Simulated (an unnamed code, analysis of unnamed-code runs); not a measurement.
# Ga2S3 (Cc), nudged elastic band: V_Ga hop (3.5 Å) (q = 0), part 3 of 3

How high is the barrier when Ga changes place in Ga2S3 (Cc)? The case: V_Ga hop (3.5 Å), charge 0, in a cell of 80 host atoms with 1 Ga taken out.

unnamed code; plane-wave PAW DFT, PBEsol; nudged elastic band between two relaxed defect structures.

So far, barrier forward (eV): step 4 (nudged elastic band, charge 0, PBEsol) 1.03; step 6 (barrier from single points, PBEsol, denser k-mesh) 1.02; step 8 (barrier from single points, LDA, LDA PBEsol, analysis of unnamed-code runs) 1.10; step 10 (barrier from single points, r2SCAN) 1.12.

**11. Single point at the top of the path, PBEsol**

A single point at the top of the band gives the levels near the gap and the populations there.

This step: plane-wave PAW DFT, PBEsol; single point of a defect supercell on a structure of the PBEsol path.

The input, q0_M1.top.probe/input.yaml:

```yaml
crystal:
  lattice:
    - [11.12258966, -6.39364799, -0.00846553]
    - [11.12258966, 6.39364799, -0.00846553]
    - [-7.20867962, 0.0, 12.01065786]
  atoms:
    - { symbol: Ga, position: [0.36348892, 0.43089881, 0.183909] }
    - { symbol: Ga, position: [0.18088152, 0.29117002, 0.19550202] }
[... 1 atom line left out ...]
    - { symbol: S, position: [0.35282155, 0.34858875, 0.29247374] }
    - { symbol: S, position: [0.26495151, 0.37718087, 0.49003461] }
[... 17 atom lines left out ...]
    - { symbol: Ga, position: [0.28904652, 0.58185278, 0.42051358] }
[... 1 atom line left out ...]
    - { symbol: S, position: [0.30540035, 0.82385627, 0.497783] }
    - { symbol: S, position: [0.21016286, 0.62012945, 0.24592784] }
    - { symbol: S, position: [0.12163204, 0.68799714, 0.49797039] }
[... 10 atom lines left out ...]
    - { symbol: S, position: [0.49690901, 0.48168548, 0.55254831] }
[... 8 atom lines left out ...]
    - { symbol: S, position: [0.61498065, 0.214136, 0.48974873] }
[... 1 atom line left out ...]
    - { symbol: S, position: [0.54324452, 0.45953987, 0.25532634] }
[... 9 atom lines left out ...]
    - { symbol: S, position: [0.51552979, 0.47149161, 0.7046387] }
[... 19 atom lines left out ...]
    - { symbol: S, position: [0.54474507, 0.95559298, 0.76406547] }
basis:
  ecutwfc: 420
  xc_grid: 2
hamiltonian:
  xc: pbesol
kpoints:
  mp_grid: { grid: [1, 1, 1], shift: [0.25, 0.25, 0.25] }
magnetization:
  spin_polarized: true
  initial_magnetization: 1
  spin_locking: { lock_magnetization: hard }
scf:
  occupations: { method: fermi_dirac, width: 0.01 }
  max_iter: 120
output:
  forces: true
  eigenvalues: true
  eigenstates: { localisation: true }
  populations: true
  write_density: true
  write_potential: true
  volumetric_format: npy
  elf: true
checkpoint:
  write: "../q0_M1.top.probe.run"
  compress: false
  write_wavefunctions: false
  write_every: 100000
```

Started as:

```
> dft run input.yaml --threads 32 --pin off --max-ram 84787MiB --backend cuda --events-out ev --progress --plain --runs-dir out --max-vram 78GiB
```

Output:

```text
[...]
Crystal: 79 atoms, lattice volume = 1707.470 Å³
Basis set: ecut = 420 eV, 33429 PW (Γ), exchange–correlation on 180×180×192 points (8 copies of the dense FFT grid, shifted against one another)
Bands: 425, of which v1, the nominal top of the filled ones, is band 346 counted from 1 (345 counted from 0)
[...]
k-points: 1
[...]
SCF iter   2: F=—  HF=-158566.465985 eV  |F-HF|=—  |Δ(HF+E_count)|=    4.71e0  Δρ=1.32e-2 (↑1.29e-2 ↓1.32e-2)  dr2=1.20e1  dr2_m=6.57e-2  M=1.000 μB ∫|m|=1.038 μB  β_m=0.55  ethr=3.10e-3  ⟨swp⟩=2.0  H [...]
[...]
SCF iter   6: F=—  HF=-158563.870834 eV  |F-HF|=—  |Δ(HF+E_count)|=   7.86e-3  Δρ=1.92e-4 (↑1.63e-4 ↓1.92e-4)  dr2=3.17e-3  dr2_m=2.62e-5  M=1.000 μB ∫|m|=1.106 μB  β_m=0.78  ethr=1.96e-6  ⟨swp⟩=3.0   [...]
[...]
SCF iter  10: F=—  HF=-158563.874171 eV  |F-HF|=—  |Δ(HF+E_count)|=   2.96e-6  Δρ=3.03e-6 (↑2.87e-6 ↓3.03e-6)  dr2=9.32e-7  dr2_m=3.79e-9  M=1.000 μB ∫|m|=1.107 μB  β_m=0.87  ethr=1.33e-9  ⟨swp⟩=2.0   [...]
[...]
SCF 1 converged in 12 iterations: F = -158563.874172 eV  dr2 = 2.83e-8
[...]
SCF converged after 12 iterations
[...]
--- Löwdin populations: 79 sites ---
[...]
spilling = 0.004698 (of n_electrons = 691.000000)
[...]
```

Run time: 4.8 s. Hardware: 1 × NVIDIA GB200 with 32 threads of Arm Neoverse V2, shared host; peak memory 1.8 GiB; 30 s of CPU time.

This step gave:

* free energy: -158563.8742 eV
* total moment: 1.000 μB
* integral of the absolute spin density: 1.105 μB
* spin contamination: 0.002846

From eigenstates.tsv, first k-point; energies on the run's zero. The participation number counts the atoms that a state is spread over, of 79; bands count from 0.

```csv
spin,band,energy (eV),occupation,participation,largest share on,share
down,339,5.020,1.00,18.5,S48,0.11
down,340,5.057,1.00,14.2,S69,0.15
down,341,5.201,1.00,6.9,S5,0.34
down,342,5.350,1.00,16.8,S58,0.11
down,343,5.386,1.00,12.4,S18,0.16
down,344,5.411,1.00,10.5,S78,0.20
down,345,5.621,0.00,4.4,S47,0.35
down,346,6.573,0.00,9.0,Ga23,0.22
down,347,7.549,0.00,10.2,S38,0.22
down,348,7.828,0.00,36.8,Ga52,0.10
down,349,7.899,0.00,50.9,Ga52,0.05
up,340,5.041,1.00,19.4,S69,0.12
up,341,5.098,1.00,14.0,S38,0.16
up,342,5.207,1.00,7.7,S5,0.31
up,343,5.344,1.00,13.6,S58,0.14
up,344,5.380,1.00,11.4,S18,0.17
up,345,5.406,1.00,9.7,S78,0.20
up,346,6.504,0.00,8.9,Ga23,0.23
up,347,7.497,0.00,9.4,S38,0.23
up,348,7.808,0.00,25.2,Ga52,0.13
up,349,7.888,0.00,54.7,Ga52,0.05
up,350,7.913,0.00,58.6,Ga61,0.04
```

Under PBEsol at one point at (¼, ¼, ¼), the highest filled state is spin down, spread over 10 of 79 atoms, and the lowest empty one, 0.21 eV above it, is spin down, spread over 4 of 79 atoms.

The largest moments in the atoms' spheres: S47 0.25, S38 0.21, S58 0.03, S25 0.02, S65 0.01, S9 0.01 μB.

**12. Band with another choice: climbing from the start**

The image climbs from the first iteration, which is safe only if the first guess is near the path.

This step: plane-wave PAW DFT, PBEsol; nudged elastic band between two relaxed defect structures.

The input, q0_M1.try0/input.yaml:

```yaml
crystal:
  lattice:
    - [11.12258966, -6.39364799, -0.00846553]
    - [11.12258966, 6.39364799, -0.00846553]
    - [-7.20867962, 0.0, 12.01065786]
  atoms:
    - { symbol: Ga, position: [0.36345469, 0.44211672, 0.18106654] }
    - { symbol: Ga, position: [0.1814026, 0.28909751, 0.19646083] }
    - { symbol: Ga, position: [0.27518741, 0.18312309, 0.44031893] }
    - { symbol: S, position: [0.37655136, 0.32173384, 0.27484573] }
    - { symbol: S, position: [0.25538349, 0.38589854, 0.49665085] }
    - { symbol: S, position: [0.20771764, 0.12561268, 0.24683001] }
    - { symbol: S, position: [0.11760871, 0.19689897, 0.49335142] }
    - { symbol: S, position: [0.45688215, 0.05072842, 0.0172113] }
    - { symbol: S, position: [0.03927108, 0.46870022, 0.26076581] }
    - { symbol: Ga, position: [0.36144754, 0.42913972, 0.68183277] }
    - { symbol: Ga, position: [0.43426579, 0.36499077, 0.93686894] }
    - { symbol: Ga, position: [0.18214642, 0.27322634, 0.68507578] }
    - { symbol: Ga, position: [0.27736407, 0.17925236, 0.93481443] }
    - { symbol: S, position: [0.37977432, 0.27980888, 0.7456619] }
    - { symbol: S, position: [0.28125152, 0.37759021, 0.991575] }
    - { symbol: S, position: [0.2056791, 0.11487026, 0.74245183] }
    - { symbol: S, position: [0.1233915, 0.21235686, 1.00245347] }
    - { symbol: S, position: [0.45239188, 0.0436402, 0.51438836] }
    - { symbol: S, position: [0.04839509, 0.45545772, 0.75927516] }
    - { symbol: Ga, position: [0.36700203, 0.93627415, 0.19180875] }
    - { symbol: Ga, position: [0.43409873, 0.85942622, 0.43840767] }
    - { symbol: Ga, position: [0.17745348, 0.78558502, 0.18446005] }
    - { symbol: Ga, position: [0.2670826, 0.65485635, 0.41878254] }
    - { symbol: S, position: [0.3776271, 0.78373838, 0.24571478] }
    - { symbol: S, position: [0.30003416, 0.84335246, 0.49623251] }
    - { symbol: S, position: [0.19544647, 0.62241211, 0.23068382] }
    - { symbol: S, position: [0.11665362, 0.70133434, 0.49593803] }
    - { symbol: S, position: [0.45887466, 0.54638943, 0.01008642] }
    - { symbol: S, position: [0.04428798, 0.96558474, 0.25871954] }
    - { symbol: Ga, position: [0.36760436, 0.92548636, 0.68975047] }
    - { symbol: Ga, position: [0.43337678, 0.86800163, 0.94475861] }
    - { symbol: Ga, position: [0.1795598, 0.7773369, 0.68943934] }
    - { symbol: Ga, position: [0.27782412, 0.68165828, 0.93639957] }
    - { symbol: S, position: [0.37856383, 0.78063577, 0.75153574] }
    - { symbol: S, position: [0.28106922, 0.88091593, 0.99916391] }
    - { symbol: S, position: [0.2038868, 0.61961112, 0.74528686] }
    - { symbol: S, position: [0.11901388, 0.7066118, 0.99307754] }
    - { symbol: S, position: [0.40317239, 0.45016776, 0.43309437] }
    - { symbol: S, position: [0.04459791, 0.96135827, 0.75850842] }
    - { symbol: Ga, position: [0.8631727, 0.43458305, 0.19083818] }
    - { symbol: Ga, position: [0.93302488, 0.36278076, 0.4435408] }
    - { symbol: Ga, position: [0.68114139, 0.27862379, 0.18964404] }
    - { symbol: Ga, position: [0.77875254, 0.17666847, 0.44431082] }
    - { symbol: S, position: [0.87858331, 0.28425901, 0.24971852] }
    - { symbol: S, position: [0.78162154, 0.37680346, 0.49967126] }
    - { symbol: S, position: [0.7043376, 0.12342837, 0.24796146] }
    - { symbol: S, position: [0.62816223, 0.18961505, 0.49239941] }
    - { symbol: S, position: [0.95926022, 0.04796807, 0.01035801] }
    - { symbol: S, position: [0.54546069, 0.46528861, 0.25940658] }
    - { symbol: Ga, position: [0.86749143, 0.43060554, 0.69180054] }
    - { symbol: Ga, position: [0.93145491, 0.36812034, 0.94162481] }
    - { symbol: Ga, position: [0.67865376, 0.27256627, 0.67634712] }
    - { symbol: Ga, position: [0.77701565, 0.18190919, 0.93731124] }
    - { symbol: S, position: [0.87842456, 0.28266247, 0.75018272] }
    - { symbol: S, position: [0.78055352, 0.38051979, 0.99839536] }
    - { symbol: S, position: [0.70278444, 0.12231301, 0.74627641] }
    - { symbol: S, position: [0.62026684, 0.20618775, 0.99659076] }
    - { symbol: S, position: [0.97125409, 0.04132575, 0.50371374] }
    - { symbol: S, position: [0.53951255, 0.45794877, 0.74461058] }
    - { symbol: Ga, position: [0.86484021, 0.93807198, 0.19265984] }
    - { symbol: Ga, position: [0.93402823, 0.86959545, 0.44385908] }
    - { symbol: Ga, position: [0.68258744, 0.77990351, 0.18867925] }
    - { symbol: Ga, position: [0.78405509, 0.6796061, 0.43874993] }
    - { symbol: S, position: [0.87974538, 0.78600394, 0.24997576] }
    - { symbol: S, position: [0.78299002, 0.87913537, 0.49878238] }
    - { symbol: S, position: [0.70506971, 0.62327822, 0.24660568] }
    - { symbol: S, position: [0.62527152, 0.70208264, 0.49425876] }
    - { symbol: S, position: [0.95707386, 0.54824769, 0.0091845] }
    - { symbol: S, position: [0.54763586, 0.96090785, 0.26289562] }
    - { symbol: Ga, position: [0.86354792, 0.93691399, 0.69228021] }
    - { symbol: Ga, position: [0.93162404, 0.86871822, 0.94076374] }
    - { symbol: Ga, position: [0.6819267, 0.77715247, 0.68660714] }
    - { symbol: Ga, position: [0.77592386, 0.68331687, 0.93635351] }
    - { symbol: S, position: [0.8788382, 0.78370857, 0.74822825] }
    - { symbol: S, position: [0.78209687, 0.88089953, 0.99888691] }
    - { symbol: S, position: [0.70522956, 0.61976979, 0.74367271] }
    - { symbol: S, position: [0.62044891, 0.7060617, 0.9960013] }
    - { symbol: S, position: [0.96358281, 0.54166082, 0.51320105] }
    - { symbol: S, position: [0.54507944, 0.95636896, 0.76038174] }
basis:
  ecutwfc: 420
  xc_grid: 2
hamiltonian:
  xc: pbesol
kpoints:
  mp_grid: { grid: [1, 1, 1], shift: [0.25, 0.25, 0.25] }
magnetization:
  spin_polarized: true
  initial_magnetization: 1
  spin_locking: { lock_magnetization: hard }
scf:
  occupations: { method: fermi_dirac, width: 0.01 }
  max_iter: 120
output:
  forces: true
neb:
  images: 5
  f_tol: 0.04
  climbing: immediate
  initial_path: idpp
  max_iterations: 30
  order_check: false
  final_atoms:
    - { symbol: Ga, position: [0.35843971, 0.44798457, 0.19565501] }
    - { symbol: Ga, position: [0.18221102, 0.27980283, 0.1909697] }
[... 1 atom line left out ...]
    - { symbol: S, position: [0.37944263, 0.28917201, 0.25370367] }
    - { symbol: S, position: [0.2707121, 0.37162724, 0.49136474] }
[... 3 atom lines left out ...]
    - { symbol: S, position: [0.04375246, 0.46261299, 0.25892825] }
    - { symbol: Ga, position: [0.34140045, 0.43794092, 0.68316942] }
[... 12 atom lines left out ...]
    - { symbol: Ga, position: [0.43512325, 0.34599654, 0.44433837] }
[... 1 atom line left out ...]
    - { symbol: S, position: [0.28814897, 0.86008719, 0.49757575] }
    - { symbol: S, position: [0.21218436, 0.62516045, 0.26095619] }
    - { symbol: S, position: [0.12657652, 0.70634133, 0.4974253] }
[... 10 atom lines left out ...]
    - { symbol: S, position: [0.47110757, 0.51992405, 0.57336185] }
[... 10 atom lines left out ...]
    - { symbol: S, position: [0.5457072, 0.46088932, 0.26166728] }
[... 29 atom lines left out ...]
    - { symbol: S, position: [0.54520582, 0.96069092, 0.76591534] }
```

Output:

```text
[...]
Crystal: 79 atoms, lattice volume = 1707.470 Å³
Basis set: ecut = 420 eV, 33429 PW (Γ), exchange–correlation on 180×180×192 points (8 copies of the dense FFT grid, shifted against one another)
Bands: 425, of which v1, the nominal top of the filled ones, is band 346 counted from 1 (345 counted from 0)
[...]
SCF iter   2: F=—  HF=-158567.420364 eV  |F-HF|=—  |Δ(HF+E_count)|=    4.61e0  Δρ=1.32e-2 (↑1.29e-2 ↓1.32e-2)  dr2=1.18e1  dr2_m=5.66e-2  M=1.000 μB ∫|m|=1.037 μB  β_m=0.55  ethr=3.10e-3  ⟨swp⟩=2.0  H [...]
[...]
SCF iter  13: F=-158564.901259 eV  HF=-158564.901259 eV  |F-HF|=6.40e-9  |Δ(HF+E_count)|=   2.21e-7  Δρ=7.17e-7 (↑5.68e-7 ↓7.17e-7)  dr2=5.84e-8  dr2_m=4.74e-10  M=1.000 μB ∫|m|=1.088 μB  ethr=1.45e-1 [...]
SCF 1 converged in 13 iterations: F = -158564.901259 eV  dr2 = 5.84e-8
[...]
SCF 11 converged in 17 iterations: F = -158563.365681 eV  dr2 = 1.25e-9
[...]
SCF 91 converged in 9 iterations: F = -158564.231901 eV  dr2 = 5.01e-8
[...]
SCF 95 converged in 11 iterations: F = -158563.873712 eV  dr2 = 2.62e-8
[...]
```

Elapsed: 1.9 min, on 1 × NVIDIA GB200 with 32 threads; peak memory 3.6 GiB.

The change under test: climbing from the start; step limits can differ too, as the input shows.

The path, image by image:

```csv
image,path (Å),energy (eV),"Ga23: x, y, z (Å)"
0,0.000,0.0000,"7.235, 2.479, 5.022"
1,1.041,0.3710,"7.218, 2.293, 5.285"
2,2.082,0.5770,"7.156, 2.198, 5.418"
3,3.123,1.0270,"6.644, 1.860, 5.048"
4,4.305,0.6690,"5.847, 1.402, 5.149"
5,5.486,0.4250,"5.570, 0.385, 5.232"
6,6.667,-0.3190,"5.485, -0.570, 5.330"
```

Read from the output:

* free energy: -158563.8737 eV
* total moment: 1 μB
* integral of the absolute spin density: 1.105 μB
* spin contamination: 0.002824
* barrier forward: 1.028 eV
* barrier backward: 1.346 eV
* end less start: -0.3187 eV
* hop length: 3.529 Å

Track of the atom that was set to move:

```csv
image,x (Å),y (Å),z (Å),nearest neighbour,distance (Å)
0,7.235,2.479,5.022,S,2.281
1,7.218,2.293,5.285,S,2.323
2,7.156,2.198,5.418,S,2.316
3,6.644,1.86,5.048,S,2.336
4,5.847,1.402,5.149,S,2.324
5,5.57,0.385,5.232,S,2.224
6,5.485,-0.57,5.33,S,2.269
```

This gives 1.028 eV against the band's 1.027 eV, in 18 iterations against 18.

**13. Results**

| Item | Value |
| --- | --- |
| barrier forward | 1.03 eV (in doubt, see below) |
| barrier backward | 1.35 eV |
| end less start | -0.32 eV |
| hop length | 3.53 Å |
| band iterations, as the log counts them | 18 |
| barrier from single points, PBEsol, denser k-mesh | 1.02 eV (in doubt, see below) |
| barrier from single points, LDA | 1.10 eV (in doubt, see below) |
| barrier from single points, r2SCAN | 1.12 eV (in doubt, see below) |

What this shows: The top of the band lies 1.03 eV above the start and 1.35 eV above the end. In at least one step between neighbouring images a covalent bond changes partner or an atom goes far. The images sample such a step coarsely, so the top may lie higher. The ends differ by 0.32 eV, so they aren't like places or like states; the smaller barrier is only the way out of the higher one. Across functionals on this path (PBEsol 1.027, LDA 1.097 and r2SCAN 1.116 eV) the forward values spread by 0.089 eV. Keep in mind: one k-point off the zone centre stands for the whole zone; PBEsol makes the gap too small and tends to spread out bound carriers.

[Logs are printed without paths, hosts, clocks, repeated set-up lines and the standing remarks that a program may print on its own settings, such as how far it seeks lower states.]

[Hosts, paths, dates, database ids (printed as entryN), source tags and the programs' standing remarks are cut or masked in the printed files.]
